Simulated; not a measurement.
Entries from a set of simulations; values are calculated unless marked as measured.

```json
{"subject": "Al2CdS4 (I-4) as a reference phase", "lattice_ang": [[-2.7977, 2.7977, 5.0853], [2.7977, -2.7977, 5.0853], [2.7977, 2.7977, -5.0853]], "atoms": [["Al", 0.75, 0.25, 0.5], ["Al", 0.5, 0.5, 0.0], ["Cd", 0.0, 0.0, 0.0], ["S", 0.6023, 0.146, 0.016], ["S", 0.1301, 0.5863, 0.984], ["S", 0.854, 0.8699, 0.4562], ["S", 0.4137, 0.3977, 0.5438]], "method": "plane-wave PAW DFT, r2SCAN; relaxation of a reference phase for chemical potentials; PAW set soft_1", "program": "unnamed code", "settings": "cutoff 500 eV, 7×7×7 k-mesh, smearing width 0.01 eV, PAW set soft 1", "cost": "1 run, 25 s in all on 4 threads of Arm Neoverse V2, shared host (the runs of this entry)", "results": {"formation_energy_from_al_fcc_cd_hcp_and_s_pnnm": "-1.163 eV/atom", "volume_per_atom_start_and_end": "22.70 and 22.74 Å³", "cell_vectors_at_the_end_lengths": "6.443, 6.443, 6.443 Å"}}
```

[Logs are printed without paths, hosts, clocks, repeated set-up lines and the standing remarks that a program may print on its own settings, such as how far it seeks lower states.]

[Hosts, paths, dates, database ids (printed as entryN), source tags and the programs' standing remarks are cut or masked in the printed files.]
